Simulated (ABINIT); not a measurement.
## Beyond one shot: CaF2 (Fluorite)

Wanted: G0W0 and self-consistent gaps of CaF2 (Fluorite), with the cost of the cycles.

Method: PBE and many-body steps on it, plane waves, in ABINIT 10.8.3.

## Step 1: Set-up

It takes space group Fm-3m (No. 225, cubic). Conventional cell: a = 5.462 Å, b = 5.462 Å, c = 5.462 Å, α = 90.00°, β = 90.00°, γ = 90.00°. Ca has 8 F at 2.37 Å nearest. Nearest to F lie 4 Ca at 2.37 Å. Farther neighbours and most contacts between anions are not listed.

The cell and positions come from the Crystallography Open Database and are kept as given unless a step says otherwise.

## Step 2: Empty states on the mesh, 4×4×4 mesh, 86 bands

This step: ABINIT 10.8.3; DFT, PBE, plane waves, norm-conserving pseudopotentials.

The sums over transitions need many empty states on a uniform mesh; this step solves for them.

run.abi

```
acell 3*1.0 Angstrom
rprim 
  0.000000000000 2.731000000000 2.731000000000
  2.731000000000 0.000000000000 2.731000000000
  2.731000000000 2.731000000000 -0.000000000000
ntypat 2
znucl 20 9
natom 3
typat 1 2 2
xred 
  0.000000000000 0.000000000000 0.000000000000
  0.250000000000 0.250000000000 0.250000000000
  0.750000000000 0.750000000000 0.750000000000
pp_dirpath "pseudos"
pseudos "Ca.upf, F.upf"
ecut 36
ngkpt 4 4 4
nshiftk 1
shiftk 0 0 0
kptopt 1
chksymbreak 0
irdden 1
istwfk *1
nband 86
prtvol 0
optdriver 6
gwr_task "HDIAGO"
paral_kgb 0
occopt 1
indata_prefix "in"
outdata_prefix "out"
tmpdata_prefix "tmp"
```

Started as:

```bash
> OMP_NUM_THREADS=1 mpirun -n 4 abinit run.abi > log
```

The program printed:

```text
.Version 10.8.3 of ABINIT. v10.8.2 released Aug 2026.

 Symmetries : space group Fm -3 m (#225); Bravais cF (face-center cubic)
[... echo of the input left out ...]
== DATASET  1 ==================================================================
-   mpi_nproc: 4, omp_nthreads: 1 (-1 if OMP is not activated)

--- !DatasetInfo
iteration_state: {dtset: 1, }
dimensions: {natom: 3, nkpt: 8, mband: 86, nsppol: 1, nspinor: 1, nspden: 1, mpw: 2874, }
cutoff_energies: {ecut:  36.0, pawecutdg:  -1.0, }
[...]
Indirect band gap semiconductor
 Fundamental gap:     7.332 (eV)
   VBM:     1.210 (eV) at k: [ 5.0000E-01,  5.0000E-01,  0.0000E+00]
   CBM:     8.542 (eV) at k: [ 0.0000E+00,  0.0000E+00,  0.0000E+00]
 Direct gap:         7.585 (eV) at k: [ 0.0000E+00,  0.0000E+00,  0.0000E+00]

== END DATASET(S) ==============================================================
================================================================================

 -outvars: echo values of variables after computation  --------
           etotal      0.0000000000E+00
            nband          86
             nkpt           8
          spgroup         225
 [... the other variables as echoed above ...]

 Calculation completed.
```

Elapsed: 37 s, on 4 MPI ranks of Arm Neoverse V1, shared host; peak memory 2 GiB.

This step gave:

```
gap                                                           : 7.332 eV
k of the valence top                                          : 0.5, 0.5, 0
k of the conduction bottom                                    : 0, 0, 0
least direct gap                                              : 7.585 eV
k points computed                                             : 8
lowest point of the top converged band, above the valence top : 73.7226 eV
```

On this mesh the gap is 7.332 eV.

The density comes from a self-consistent run that is not shown.

## Step 3: Screening, 4×4×4 mesh, 78 bands, screening to 136.1 eV

The RPA dielectric matrix is built and inverted for each q.

This step: RPA screening on PBE, plane waves, norm-conserving pseudopotentials.

run.abi: that of step 2 with these lines changed.

```diff
@@ -21,10 +21,11 @@
 chksymbreak 0
-irdden 1
 istwfk *1
-nband 86
-prtvol 0
-optdriver 6
-gwr_task "HDIAGO"
-paral_kgb 0
 occopt 1
+irdwfk 1
+optdriver 3
+nband 78
+ecuteps 5
+inclvkb 2
+awtr 1
+symchi 1
 indata_prefix "in"
```

The program printed:

```text
.Version 10.8.3 of ABINIT. v10.8.2 released Aug 2026.

 Symmetries : space group Fm -3 m (#225); Bravais cF (face-center cubic)
[... echo of the input left out ...]
== DATASET  1 ==================================================================
-   mpi_nproc: 4, omp_nthreads: 1 (-1 if OMP is not activated)

--- !DatasetInfo
iteration_state: {dtset: 1, }
dimensions: {natom: 3, nkpt: 8, mband: 78, nsppol: 1, nspinor: 1, nspden: 1, mpw: 2874, }
cutoff_energies: {ecut:  36.0, pawecutdg:  -1.0, }
electrons: {nelect:   2.40000000E+01, charge:   0.00000000E+00, occopt:   1.00000000E+00, tsmear:   1.00000000E-02, }

 SCREENING: Calculation of the susceptibility and dielectric matrices

 Based on a program developped by R.W. Godby, V. Olevano, G. Onida, and L. Reining.
 Incorporated in ABINIT by V. Olevano, G.-M. Rignanese, and M. Torrent.
.Using double precision arithmetic ; gwpc =  8

[... cell and pseudopotentials left out ...]
--------------------------------------------------------------------------------

 ==== K-mesh for the wavefunctions ====
 Number of points in the irreducible wedge :     8
[... list of points left out ...]
 Together with 48 symmetry operations and time-reversal symmetry
 yields    64 points in the full Brillouin Zone.

 ==== Q-mesh for the screening function ====
 Number of points in the irreducible wedge :     8
[... list of points left out ...]
 Together with 48 symmetry operations and time-reversal symmetry
 yields    64 points in the full Brillouin Zone.

 setmesh: FFT mesh size selected  =    27x   27x   27
          total number of points  =        19683

 vcoul_init : cutoff-mode = AUXILIARY_FUNCTION
 q-points for optical limit:   1
     1)      0.000010    0.000020    0.000030

- screening: taking advantage of time-reversal symmetry
- Maximum band index for partially occupied states nbvw = 12
- Remaining bands to be divided among processors   nbcw = 66
- Number of bands treated by each node ~16

 Number of electrons calculated from density =   24.0000; Expected =   24.0000
 average of density, n =  0.087301
 r_s =    1.3984
 omega_plasma =   28.5013 [eV]

 calculating chi0 at frequencies [eV] :
  1    0.000000E+00    0.000000E+00
  2    0.000000E+00    2.850135E+01

--------------------------------------------------------------------------------
  q-point number  1        q = ( 0.000000, 0.000000, 0.000000) [r.l.u.]
--------------------------------------------------------------------------------
[... chi0 elements left out ...]
 For q-point:  0.000010 0.000020 0.000030
  dielectric constant =   2.1787
  dielectric constant without local fields =   2.3551

  Average fulfillment of the sum rule on Im[epsilon] for q-point    1 :     54.89  [%]
[... wings left out ...]
  q-point number  2        q = ( 0.250000, 0.000000, 0.000000) [r.l.u.]
--------------------------------------------------------------------------------
[... chi0 elements left out ...]
  Average fulfillment of the sum rule on Im[epsilon] for q-point    2 :     66.72  [%]

 [... 6 further q-points ...]
```

It took 16 s on 4 MPI ranks; peak memory 0.65 GiB; 63 s of CPU time.

Numbers from this step:

```
ε∞ with local fields, on this mesh, along the program's q direction : 2.179
the same without local fields                                       : 2.355
plasma frequency                                                    : 28.50 eV
plane waves in the screening matrix                                 : 137
```

Local fields lower ε∞ by 7 %. On a Γ-centred mesh this coarse the value itself is usually too large, while a short band sum pulls it down.

## Step 4: G0W0

The self-energy is evaluated for the states that the input lists, and the levels follow from it, in one-shot runs by the linearised quasiparticle equation.

This step: G0W0 on PBE, plane waves, norm-conserving pseudopotentials.

run.abi: that of step 3 with these lines changed.

```diff
@@ -24,8 +24,17 @@
 irdwfk 1
-optdriver 3
+optdriver 4
 nband 78
+gwcalctyp 0
+ecutsigx 36
+symsigma 1
+nkptgw 2
+kptgw 
+  0.5000000000 0.5000000000 0.0000000000
+  0.0000000000 0.0000000000 0.0000000000
+bdgw 
+  10 14
+  10 15
 ecuteps 5
-inclvkb 2
-awtr 1
-symchi 1
+irdscr 1
+ppmodel 1
 indata_prefix "in"
```

The program printed:

```text
.Version 10.8.3 of ABINIT. v10.8.2 released Aug 2026.

 Symmetries : space group Fm -3 m (#225); Bravais cF (face-center cubic)
[... echo of the input left out ...]
== DATASET  1 ==================================================================
-   mpi_nproc: 4, omp_nthreads: 1 (-1 if OMP is not activated)

--- !DatasetInfo
iteration_state: {dtset: 1, }
dimensions: {natom: 3, nkpt: 8, mband: 78, nsppol: 1, nspinor: 1, nspden: 1, mpw: 2874, }
cutoff_energies: {ecut:  36.0, pawecutdg:  -1.0, }
electrons: {nelect:   2.40000000E+01, charge:   0.00000000E+00, occopt:   1.00000000E+00, tsmear:   1.00000000E-02, }

 SIGMA: Calculation of the GW corrections

 Based on a program developped by R.W. Godby, V. Olevano, G. Onida, and L. Reining.
 Incorporated in ABINIT by V. Olevano, G.-M. Rignanese, and M. Torrent.
.Using double precision arithmetic ; gwpc =  8

[... cell and pseudopotentials left out ...]
--------------------------------------------------------------------------------

 ==== K-mesh for the wavefunctions ====
 Number of points in the irreducible wedge :     8
[... list of points left out ...]
 Together with 48 symmetry operations and time-reversal symmetry
 yields    64 points in the full Brillouin Zone.

 ==== Q-mesh for screening function ====
 Number of points in the irreducible wedge :     8
[... list of points left out ...]
 Together with 48 symmetry operations and time-reversal symmetry
 yields    64 points in the full Brillouin Zone.

 vcoul_init : cutoff-mode = AUXILIARY_FUNCTION
 q-points for optical limit:   1
     1)      0.000010    0.000020    0.000030
 setmesh: FFT mesh size selected  =    40x   40x   40
          total number of points  =        64000

 Number of electrons calculated from density =   24.0000; Expected =   24.0000
 average of density, n =  0.087301
 r_s =    1.3984
 omega_plasma =   28.5013 [eV]

 === KS Band Gaps ===
  >>>> For spin  1
   Minimum direct gap =   7.5850 [eV], located at k-point      :   0.0000  0.0000  0.0000
   Fundamental gap    =   7.3322 [eV], Top of valence bands at :   0.5000  0.5000  0.0000
                                       Bottom of conduction at :   0.0000  0.0000  0.0000
 SIGMA fundamental parameters:
 PLASMON POLE MODEL  1
 number of plane-waves for SigmaX                 2741
 number of plane-waves for SigmaC and W            137
 number of plane-waves for wavefunctions          2741
 number of bands                                    78
 number of independent spin polarizations            1
 number of spinorial components                      1
 number of k-points in IBZ                           8
 number of q-points in IBZ                           8
 number of symmetry operations                      48
 number of k-points in BZ                           64
 number of q-points in BZ                           64
 number of frequencies for dSigma/dE                 9
 frequency step for dSigma/dE [eV]                0.25
 number of omega for Sigma on real axis              0
 max omega for Sigma on real axis  [eV]           0.00
 zcut for avoiding poles [eV]                     0.10

 EPSILON^-1 parameters (SCR file):
 dimension of the eps^-1 matrix on file            137
 dimension of the eps^-1 matrix used               137
 number of plane-waves for wavefunctions          2741
 number of bands                                    78
 number of q-points in IBZ                           8
 number of frequencies                               2
 number of real frequencies                          1
 number of imag frequencies                          1

 matrix elements of self-energy operator (all in [eV])

 Perturbative Calculation

--- !SelfEnergy_ee
iteration_state: {dtset: 1, }
kpoint     : [   0.500,    0.500,    0.000, ]
spin       : 1
KS_gap     :    8.145
QP_gap     :   12.556
Delta_QP_KS:    4.411
data: !SigmaeeData |
     Band     E0 <VxcDFT>   SigX SigC(E0)      Z dSigC/dE  Sig(E)    E-E0       E
       10   0.851 -22.573 -30.056   5.074   0.819  -0.221 -24.546  -1.973  -1.122
       11   0.851 -22.573 -30.056   5.074   0.819  -0.221 -24.546  -1.973  -1.122
       12   1.210 -23.182 -30.691   5.162   0.819  -0.222 -25.104  -1.922  -0.712
       13   9.354 -13.312  -7.380  -3.099   0.879  -0.138 -10.822   2.490  11.844
       14  10.751 -15.901  -8.397  -3.635   0.875  -0.143 -12.515   3.386  14.137

--- !SelfEnergy_ee
iteration_state: {dtset: 1, }
kpoint     : [   0.000,    0.000,    0.000, ]
spin       : 1
KS_gap     :    7.585
QP_gap     :   10.560
Delta_QP_KS:    2.975
data: !SigmaeeData |
     Band     E0 <VxcDFT>   SigX SigC(E0)      Z dSigC/dE  Sig(E)    E-E0       E
       10   0.957 -22.744 -30.279   5.103   0.819  -0.221 -24.736  -1.993  -1.036
       11   0.957 -22.744 -30.279   5.103   0.819  -0.221 -24.736  -1.993  -1.036
       12   0.957 -22.744 -30.279   5.103   0.819  -0.221 -24.736  -1.993  -1.036
       13   8.542  -9.286  -5.096  -3.089   0.892  -0.121  -8.304   0.982   9.524
       14  10.399 -14.763  -7.258  -3.683   0.876  -0.141 -11.413   3.350  13.749
       15  10.399 -14.763  -7.258  -3.683   0.876  -0.141 -11.413   3.350  13.749

== END DATASET(S) ==============================================================
================================================================================

 -outvars: echo values of variables after computation  --------
           etotal      0.0000000000E+00
            nband          78
             nkpt           8
          spgroup         225
 [... the other variables as echoed above ...]

 Calculation completed.
```

It took 5.2 s on 4 MPI ranks; peak memory 0.59 GiB; 20 s of CPU time.

This step gave:

| Property | Result |
| --- | --- |
| G0W0 gap on the points computed | 10.24 eV |
| starting gap on the mesh | 7.332 eV |
| k of the valence top | 0.5, 0.5, 0 |
| k of the conduction bottom | 0, 0, 0 |
| Z at the valence top | 0.819 |
| Z at the conduction bottom | 0.892 |
| least direct G0W0 gap on the computed points | 10.56 eV |

The gap on the mesh goes from 7.33 eV to 10.24 eV, a correction of +2.90 eV.

## Step 5: Self-consistent COHSEX, cycle 1

This step: self-consistent COHSEX on PBE, plane waves, norm-conserving pseudopotentials.

run.abi: that of step 4 with these lines changed.

```diff
@@ -26,15 +26,27 @@
 nband 78
-gwcalctyp 0
+gwcalctyp 27
 ecutsigx 36
-symsigma 1
-nkptgw 2
+symsigma 0
+nkptgw 8
 kptgw 
+  0.0000000000 0.0000000000 0.0000000000
+  0.2500000000 0.0000000000 0.0000000000
+  0.5000000000 0.0000000000 0.0000000000
+  0.2500000000 0.2500000000 0.0000000000
+  0.5000000000 0.2500000000 0.0000000000
+  -0.2500000000 0.2500000000 0.0000000000
   0.5000000000 0.5000000000 0.0000000000
-  0.0000000000 0.0000000000 0.0000000000
+  -0.2500000000 0.5000000000 0.2500000000
 bdgw 
-  10 14
-  10 15
+  7 18
+  7 18
+  7 18
+  7 18
+  7 18
+  7 18
+  7 18
+  7 18
 ecuteps 5
 irdscr 1
-ppmodel 1
+rhoqpmix 0.3
 indata_prefix "in"
```

The program printed:

```text
.Version 10.8.3 of ABINIT. v10.8.2 released Aug 2026.

 Symmetries : space group Fm -3 m (#225); Bravais cF (face-center cubic)
[... echo of the input left out ...]
== DATASET  1 ==================================================================
-   mpi_nproc: 4, omp_nthreads: 1 (-1 if OMP is not activated)

--- !DatasetInfo
iteration_state: {dtset: 1, }
dimensions: {natom: 3, nkpt: 8, mband: 78, nsppol: 1, nspinor: 1, nspden: 1, mpw: 2874, }
cutoff_energies: {ecut:  36.0, pawecutdg:  -1.0, }
electrons: {nelect:   2.40000000E+01, charge:   0.00000000E+00, occopt:   1.00000000E+00, tsmear:   1.00000000E-02, }

 SIGMA: Calculation of the GW corrections

 Based on a program developped by R.W. Godby, V. Olevano, G. Onida, and L. Reining.
 Incorporated in ABINIT by V. Olevano, G.-M. Rignanese, and M. Torrent.
.Using double precision arithmetic ; gwpc =  8

[... cell and pseudopotentials left out ...]
--------------------------------------------------------------------------------

 ==== K-mesh for the wavefunctions ====
 Number of points in the irreducible wedge :     8
[... list of points left out ...]
 Together with 48 symmetry operations and time-reversal symmetry
 yields    64 points in the full Brillouin Zone.

 ==== Q-mesh for screening function ====
 Number of points in the irreducible wedge :     8
[... list of points left out ...]
 Together with 48 symmetry operations and time-reversal symmetry
 yields    64 points in the full Brillouin Zone.

 vcoul_init : cutoff-mode = AUXILIARY_FUNCTION
 q-points for optical limit:   1
     1)      0.000010    0.000020    0.000030
 setmesh: FFT mesh size selected  =    40x   40x   40
          total number of points  =        64000

 Number of electrons calculated from density =   24.0000; Expected =   24.0000
[...]
spin       : 1
KS_gap     :    8.145
QP_gap     :   13.708
Delta_QP_KS:    5.563
data: !SigmaeeData |
     Band     E_DFT   <VxcDFT>   E(N-1)  <Hhartree>   SigX  SigC[E(N-1)]    Z     dSigC/dE  Sig[E(N)]  DeltaE  E(N)_pert E(N)_diago
[...]
--- !SelfEnergy_ee
iteration_state: {dtset: 1, }
kpoint     : [  -0.250,    0.500,    0.250, ]
spin       : 1
KS_gap     :    8.555
QP_gap     :   14.245
Delta_QP_KS:    5.690
data: !SigmaeeData |
     Band     E_DFT   <VxcDFT>   E(N-1)  <Hhartree>   SigX  SigC[E(N-1)]    Z     dSigC/dE  Sig[E(N)]  DeltaE  E(N)_pert E(N)_diago
[...]
17    12.107   -17.755    12.107    29.863    -9.399    -5.684     1.000     0.000   -15.083     2.673    14.780    14.783
       18    15.664   -12.297    15.664    27.961    -5.649    -4.900     1.000     0.000   -10.549     1.748    17.412    17.630

 New Fermi energy :        1.070349E-01 Ha ,    2.912568E+00 eV

 === QP Band Gaps ===
  >>>> For spin  1
   Minimum direct gap =  12.0128 [eV], located at k-point      :   0.0000  0.0000  0.0000
   Fundamental gap    =  11.6818 [eV], Top of valence bands at :   0.5000  0.5000  0.0000
                                       Bottom of conduction at :   0.0000  0.0000  0.0000

 writing QP data on file : out_QPS

 Convergence of QP corrections
 >>>>> For spin  1 <<<<<
.  kptgw no:  1; Maximum DeltaE = (   0.000   0.000) for band index:  1
.  kptgw no:  2; Maximum DeltaE = (   0.212   0.000) for band index:  1
.  kptgw no:  3; Maximum DeltaE = (   0.497   0.000) for band index:  1
[...]
.  kptgw no:  7; Maximum DeltaE = (   1.467   0.000) for band index:  1
.  kptgw no:  8; Maximum DeltaE = (   1.425   0.000) for band index:  1

== END DATASET(S) ==============================================================
================================================================================

 -outvars: echo values of variables after computation  --------
           etotal      0.0000000000E+00
            nband          78
             nkpt           8
          spgroup         225
 [... the other variables as echoed above ...]

 Calculation completed.
```

The job ended after 34 s (4 MPI ranks; peak memory 0.92 GiB; 2.2 min of CPU time).

Numbers from this step:

```yaml
quasiparticle_gap_on_the_mesh: 11.68 eV
gap_of_the_density_functional_on_the_mesh: 7.332 eV
k_of_the_valence_top: 0.5, 0.5, 0
k_of_the_conduction_bottom: 0, 0, 0
z_at_the_valence_top: 1
z_at_the_conduction_bottom: 1
least_direct_quasiparticle_gap_on_the_computed_points: 12.01 eV
```

Against G0W0 in ABINIT (4×4×4 mesh, 78 bands, screening to 136.1 eV, Godby-Needs plasmon pole), the gap moves by +1.445 eV.

(Part 1 of 4 ends here.)

[Paths, hosts, dates, memory and timing lines, banners, echoed tables and standing remarks are left out of the program output.]

[Logs are printed without paths, hosts, clocks, repeated set-up lines and the standing remarks that a program may print on its own settings, such as how far it seeks lower states.]

[Runs of the session that timed out or met a known fault of the program may be left out.]

[Hosts, paths, dates, database ids (printed as entryN), source tags and the programs' standing remarks are cut or masked in the printed files.]

[G0W0 gaps are taken among the corrected bands and points alone; a level outside them can change the order at an edge.]

[Where the unnamed code stands beside ABINIT at settings called matched, ABINIT's density can come from a denser mesh and the files from another edition; pairs whose starting gaps differed by over 0.03 eV were left out, so agreement reads better than it is.]
